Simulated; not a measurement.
# Where F_i (void) puts its levels in the gap of CdS (F-43m)

Aim: at which Fermi levels does F_i (void) in CdS (F-43m) change its charge? The model is a cell of 54 host atoms with 1 F put in.

Method: place-levels on r2SCAN runs: charge-transition levels and formation energies with image-charge correction and potential alignment at the atomic sites; PAW set soft_1.

**1. Set-up**

The cell holds 55 atoms: 27 Cd, 27 S and 1 F. Its edges and angles: a = 12.471 Å, b = 12.471 Å, c = 12.471 Å, α = 60.0°, β = 60.0°, γ = 60.0°. It derives from CdS (space group F-43m). Nearest the centre at fractional (0.083, 0.750, 0.750): F55 at 0.00 Å, Cd17 at 2.55 Å, Cd13 at 2.55 Å, Cd5 at 2.55 Å, Cd35 at 2.55 Å, S52 at 2.94 Å, S48 at 2.94 Å, S54 at 2.94 Å.

Structure file:

```xyz
55
Lattice="0.0000 8.8180 8.8180 8.8180 0.0000 8.8180 8.8180 8.8180 0.0000" Properties=species:S:1:pos:R:3 pbc="T T T"
Cd    0.0000    0.0000    0.0000
S     4.4090    4.4090    4.4090
Cd    2.9393    2.9393    0.0000
S     7.3484    7.3484    4.4090
Cd    5.8787    5.8787    0.0000
S    10.2877   10.2877    4.4090
Cd    2.9393    0.0000    2.9393
S     7.3484    4.4090    7.3484
Cd    5.8787    2.9393    2.9393
S    10.2877    7.3484    7.3484
Cd    8.8180    5.8787    2.9393
S    13.2270   10.2877    7.3484
Cd    5.8787    0.0000    5.8787
S    10.2877    4.4090   10.2877
Cd    8.8180    2.9393    5.8787
S    13.2270    7.3484   10.2877
Cd   11.7574    5.8787    5.8787
S    16.1664   10.2877   10.2877
Cd    0.0000    2.9393    2.9393
S     4.4090    7.3484    7.3484
Cd    2.9393    5.8787    2.9393
S     7.3484   10.2877    7.3484
Cd    5.8787    8.8180    2.9393
S    10.2877   13.2270    7.3484
Cd    2.9393    2.9393    5.8787
S     7.3484    7.3484   10.2877
Cd    5.8787    5.8787    5.8787
S    10.2877   10.2877   10.2877
Cd    8.8180    8.8180    5.8787
S    13.2270   13.2270   10.2877
Cd    5.8787    2.9393    8.8180
S    10.2877    7.3484   13.2270
Cd    8.8180    5.8787    8.8180
S    13.2270   10.2877   13.2270
Cd   11.7574    8.8180    8.8180
S    16.1664   13.2270   13.2270
Cd    0.0000    5.8787    5.8787
S     4.4090   10.2877   10.2877
Cd    2.9393    8.8180    5.8787
S     7.3484   13.2270   10.2877
Cd    5.8787   11.7574    5.8787
S    10.2877   16.1664   10.2877
Cd    2.9393    5.8787    8.8180
S     7.3484   10.2877   13.2270
Cd    5.8787    8.8180    8.8180
S    10.2877   13.2270   13.2270
Cd    8.8180   11.7574    8.8180
S    13.2270   16.1664   13.2270
Cd    5.8787    5.8787   11.7574
S    10.2877   10.2877   16.1664
Cd    8.8180    8.8180   11.7574
S    13.2270   13.2270   16.1664
Cd   11.7574   11.7574   11.7574
S    16.1664   16.1664   16.1664
F    13.2270    7.3484    7.3484
```

The host's dielectric constants go in as inputs: 6.49 for the electrons alone, 10.34 with the ions, computed on the host (DFPT, PBEsol, on the r2SCAN cell), and a cell off the functional's own equilibrium shifts the ionic part.

The cell's shortest repeat is 12.5 Å.

**2. What was run first**

A transition level is the Fermi level at which two charge states cost the same, so each charge needs its own total energy, at its own relaxed structure.

Each atom starts 0.05 Å or so off its site in a random direction: a symmetric start keeps its symmetry, and would miss off-centre moves and Jahn–Teller distortions. Forces are taken at one point at (¼, ¼, ¼). The cell holds 1 electron more than the neutral one, with a uniform background that keeps it neutral on the whole.

The sampling was tested on the host first: at the k-points planned (1x1x1 shifted 0.25 0.25 0.25) its energy lies 0.033 eV an atom from the dense-mesh value, so the final energies take a denser sampling.

One of the inputs; charge, spin and start change from state to state.

The input, qm1.relax/input.yaml:

```yaml
crystal:
  lattice:
    - [0.0, 2.93934313, 2.93934313]
    - [2.93934313, 0.0, 2.93934313]
    - [2.93934313, 2.93934313, 0.0]
  atoms:
    - { symbol: Cd, position: [0.0, 0.0, 0.0] }
    - { symbol: S, position: [0.75, 0.75, 0.75] }
  supercell: [3, 3, 3]
  defects: [{ interstitial: { symbol: F, position: [0.083333, 0.75, 0.75] } }]
total_charge: -1
basis:
  ecutwfc: 500
  xc_grid: 2
hamiltonian:
  xc: r2scan
  pseudopotentials: { kind: paw, paw: { folder: soft_1 } }
kpoints:
  mp_grid: { grid: [1, 1, 1], shift: [0.25, 0.25, 0.25] }
scf:
  occupations: { method: fixed }
  max_iter: 100
output:
  forces: true
  charged_corrections: { epsilon: 6.49, static_epsilon: 10.34 }
relax:
  f_tol: 0.02
  max_steps: 80
  random_displacement: { amplitude: 0.05, seed: 6582 }
checkpoint:
  write: "../qm1.relax.run"
  compress: false
  write_wavefunctions: true
  write_every: 100000
```

Command:

```sh
dft run input.yaml --threads 4 --pin off --max-ram 15073MiB --backend cpu --events-out ev --progress --plain --runs-dir out
```

The relaxed structure is kept and the sampling changed to a 2×2×2 shifted mesh.

The run of this state that the levels use, under r2SCAN:

The input, qm1.point/input.yaml:

```yaml
crystal:
  checkpoint: "../qm1.relax.run"
  host: checkpoint
total_charge: -1
basis:
  ecutwfc: 500
  xc_grid: 2
hamiltonian:
  xc: r2scan
  pseudopotentials: { kind: paw, paw: { folder: soft_1 } }
kpoints:
  mp_grid: { grid: [2, 2, 2], shift: [0.5, 0.5, 0.5] }
scf:
  occupations: { method: fermi_dirac, width: 0.01 }
  max_iter: 100
output:
  forces: true
  eigenvalues: true
  charged_corrections:
    epsilon: 6.49
    static_epsilon: 10.34
    defect_position: [0.083333, 0.75, 0.75]
  eigenstates: { localisation: true }
  populations: true
  band_densities: [{ bands: [v1, v1] }, { bands: [c1, c1] }]
  write_density: true
  write_potential: true
  volumetric_format: npy
  elf: true
checkpoint:
  read: "../qm1.relax.run"
  write: "../qm1.point.run"
  compress: false
  write_wavefunctions: false
  write_every: 100000
```

Relaxations under r2SCAN at one point at (¼, ¼, ¼); times on 4 threads of Arm Neoverse V1, shared host:

```tsv
charge	moment (μB)	occupations	outcome	steps	largest displacement against the far atoms (Å)	time
−1	0	fixed	converged	5	0.19	5.2 min
0	1	fixed	not converged	3	-	31 min
0	1	fermi-dirac	converged	5	0.18	19 min
```

Single points under r2SCAN at a 2×2×2 shifted mesh; times on 4 threads of Arm Neoverse V1, shared host:

```tsv
charge	moment (μB)	occupations	outcome	time
−1	0	fermi-dirac	converged	5.7 min
0	1	fermi-dirac	converged	14 min
```

Distances (Å) from F55 to the nearest atoms after relaxation with r2SCAN:

```tsv
charge	moment (μB)	1.	2.	3.	4.	5.	6.
−1	0	Cd 2.35	Cd 2.37	Cd 2.37	Cd 2.37	S 3.05	S 3.05
0	1	Cd 2.36	Cd 2.37	Cd 2.37	Cd 2.37	S 3.05	S 3.05
```

**3. place-levels, r2SCAN**

A charged cell interacts with its images and the background, and its potential has another zero than the host's. place-levels removes the first by a point-charge model, screened by the static dielectric constant since the ions have relaxed around the charge, and the second by comparing potentials at atoms far from the defect.

The host is a run of the defect-free crystal in the same cutoffs, grids and k-points, so that basis and sampling errors cancel in part in the differences. The host is run in a cell of 2 atoms on a matching mesh. Its band edges are searched through the zone by a band path, so the gap is smaller than, or equal to, that on the mesh. Chemical potentials are energies per atom of F (F2 molecule), run with the same functional and cutoff.

The input, levels.point.yaml:

```yaml
host:
  run: host.point.run
states: [qm1.point.run, q0_M1.point.run]
geometry_from:
  qm1.point.run: qm1.relax.run
  q0_M1.point.run: q0_M1.relax_smeared.run
  host.point.run: host.relax.run
chemical_potentials:
  F:
    energy: -806.862156
    dataset: "<sha256 of the dataset>"
epsilon: 6.49
static_epsilon: 10.34
vertical:
  - { from: qm1.point.run, to: qm1.point_neutral.run }
```

Command:

```sh
dft place-levels levels.point.yaml -- --threads 4 --pin off --max-ram 15073MiB
```

Numbers of over 12 decimals in the logs are rounded to 6 here.

Output:

```text
[... repeated set-up lines and file paths are left out, and long positions are rounded to six places ...]
(0/-1) 0.067 eV above the valence edge, 1.470 eV under the conduction edge
formation energy of charge 0: -1.377 eV with the Fermi level at the valence edge
formation energy of charge -1: -1.310 eV with the Fermi level at the valence edge
vertical -1 to 0: no energy, since no alignment is typed
  the change from vertical[0].from (qm1.point.run) to vertical[0].to (qm1.point_neutral.run): by its potential at epsilon 6.49 it stands at 0.972 0.637 0.636, with an rms radius of about 6.3 Å (3.7 3.7 3.7 Å across the planes of the cell's vectors); [...]
  edges by r2scan, gap 1.537 eV; the host is sampled to repeats of 24.94 Å
  the defect's cells are sampled to repeats of 24.94 Å, like sampling
  charge 0: +0.000 eV for its dipole among its images, +0.000 omitted
  states[1] (q0_M1.point.run): levels filled in part (TS 0.005 eV): its energy is of no whole electron's
  charge -1: -248544.9425 eV with its correction of +0.122 eV, at epsilon 10.34, aligned at sites: +0.0589 eV, mean over 24 atomic sites at or beyond 6.24 Å from the defect at [0.0833, 0.7500, 0.7500], with +0.000000 for the charge's moments and without [...]
  of states[1] (q0_M1.point.run): its moments are held at its close (magnetization.spin_locking), by a field of 0.044 eV a Bohr magneton, and its energy and levels are of the state that this holds: a run that lets them go can end lower; [...]
  of states[0] (qm1.point.run): it parts from the run at its places by a charge that spreads by about 3.7 Å along one vector (1.8 Å or more is wide), by its potential at epsilon 6.49, taken for that of held ions (one typed too small widens it), where the cell [...]
  of vertical[0].from (qm1.point.run): it parts from the run at its places by a charge that spreads by about 3.7 Å along one vector (1.8 Å or more is wide), by its potential at epsilon 6.49, taken for that of held ions (one typed too small widens it), where [...]
  vertical[0].to (qm1.point_neutral.run): levels filled in part (TS 0.005 eV): its energy is of no whole electron's
  of vertical[0].to (qm1.point_neutral.run): its moments are held at its close (magnetization.spin_locking), by a field of 0.045 eV a Bohr magneton, and its energy and levels are of the state that this holds: a run that lets them go can end lower; [...]
```

Run time: 0.23 s. Hardware: 4 threads of Arm Neoverse V1, shared host.

Levels between the charges placed, in eV above the valence top:

```tsv
	gap (eV)	(0/−1)
r2SCAN	1.54	0.07
```

Corrections by state:

```tsv
charge	moment (μB)	image terms and alignment (eV)	band filling (eV)	ε used	over the lowest of its charge, as the program ranks them, band filling apart (eV)
0	1.0	0.000	-	-	0.000
−1	0.0	0.122	-	10.34	0.000
```

The charged structures listed were also run neutral, and place-levels reads from each pair, by the potential or the spins, how wide the charge is by which they differ; that can be the carrier of either run.

```tsv
charge	rms radius (Å)	spread where it is widest against the cell (Å)	wide from (Å)	reading
−1	6.3	3.66	1.76	wide
```

The neutral runs of these pairs need not share the spin of the lowest neutral state, and very wide values only mean spread over the cell.

From the program's caveats on the states, each cut to its opening words:

- charge 0 (1 μB): its moments are held at its close (magnetization.spin_locking), by a field of 0.044 eV a Bohr magneton, and its energy and levels are of the state that this [...]
- charge 0 (1 μB): flagged: stability check not made
- charge −1: it parts from the run at its places by a charge that spreads by about 3.7 Å along one vector (1.8 Å or more is wide), by its potential at epsilon 6.49, taken [...]
- charge −1: its alignment with the host at atomic sites is doubtful: the mean over the far sites moves by +0.0509 eV from their farther parts to their nearer, more than [...]

The host's formation energy from the elements is -0.806 eV per atom; it sets how far the chemical potentials can move.

Limit set by the element alone; other compounds of these elements are not counted. Chemical potentials from the elements' reference states: Cd 0.00 eV, S -1.61 eV, F 0.00 eV. Formation energies (Cd-rich), with the Fermi level at the valence top and at the conduction bottom (gap 1.54 eV):

```tsv
charge	at valence top (eV)	at conduction bottom (eV)	correction included (eV)
0	-1.38	-1.38	0.00
−1	-1.31	-2.85	0.12
```

```csv
Fermi level (eV),lowest formation energy (eV)
0.00,-1.38
0.14,-1.45
0.28,-1.59
0.42,-1.73
0.56,-1.87
0.70,-2.01
0.84,-2.15
0.98,-2.29
1.12,-2.43
1.26,-2.57
1.40,-2.71
1.54,-2.85
```

Limit set by the element alone; other compounds of these elements are not counted. Chemical potentials from the elements' reference states: S 0.00 eV, Cd -1.61 eV, F 0.00 eV. Formation energy by charge state (S-rich; gap 1.54 eV):

```tsv
charge	at valence top (eV)	at conduction bottom (eV)	correction included (eV)
0	-1.38	-1.38	0.00
−1	-1.31	-2.85	0.12
```

Fermi level (eV), lowest formation energy (eV) and a bar from the least value:
```
     0.00      -1.38 ##############################
     0.14      -1.45 #############################
     0.28      -1.59 ##########################
     0.42      -1.73 #######################
     0.56      -1.87 ####################
     0.70      -2.01 #################
     0.84      -2.15 ##############
     0.98      -2.29 ###########
     1.12      -2.43 #########
     1.26      -2.57 ######
     1.40      -2.71 ###
     1.54      -2.85
```

**4. Results**

```
gap of the host                                                          : 1.54 eV (r2SCAN)
level (0/minus 1)                                                        : 0.07 eV above the valence top
lowest of the charges placed, just above the valence top (0.02 eV)       : 0
lowest of the charges placed, just below the conduction bottom (0.02 eV) : −1
lowest formation energy at mid-gap of the charges run, Cd-rich           : -2.08 eV
lowest formation energy at mid-gap of the charges run, S-rich            : -2.08 eV
```

In words: Of the charges placed (−1 and 0), the lowest changes at 0.07 eV (0/−1) above the valence top, in a gap of 1.54 eV. (0/−1) lies nearer to a band edge than the share of the finite-size correction in it (0.12 eV), and that correction holds for a localised charge alone. (0/−1) lies 0.07 eV from a band edge, less than the doubt on such levels. Charges above 0 and below −1 were not placed, so these runs say nothing of levels that involve them. States placed: 0 at 1 μB; −1 at 0 μB. Other spin states or structures, where not listed, weren't placed. F is taken at its element; compounds, which aren't counted here, bound the chemical potentials and would shift these formation energies. The lowest formation energy (Cd-rich and S-rich) is negative across the gap, so the defect would form by itself: these chemical potentials lie beyond what competing compounds allow, or the host is unstable against it. The program doubts the alignment of potentials for at least one state, a sign that the cell is small. Limits: r2SCAN makes the gap too small and tends to spread out bound carriers; where a gas molecule sets a chemical potential or the host's formation energy, its binding is uncorrected; spin–orbit coupling, which can matter with heavy atoms, is left out.

[Logs are printed without paths, hosts, clocks, repeated set-up lines and the standing remarks that a program may print on its own settings, such as how far it seeks lower states.]

[Hosts, paths, dates, database ids (printed as entryN), source tags and the programs' standing remarks are cut or masked in the printed files.]

[Where a table of states has a column of steps, it counts the stored structures, which are thinned; the runs took as many ionic steps or more.]

[A defect's name tells the site on which it was built; relaxed atoms can leave that site.]

[For some hosts the program warned that the k-mesh of the response run may be too coarse for force constants and the static dielectric constant; such warnings are not shown here.]
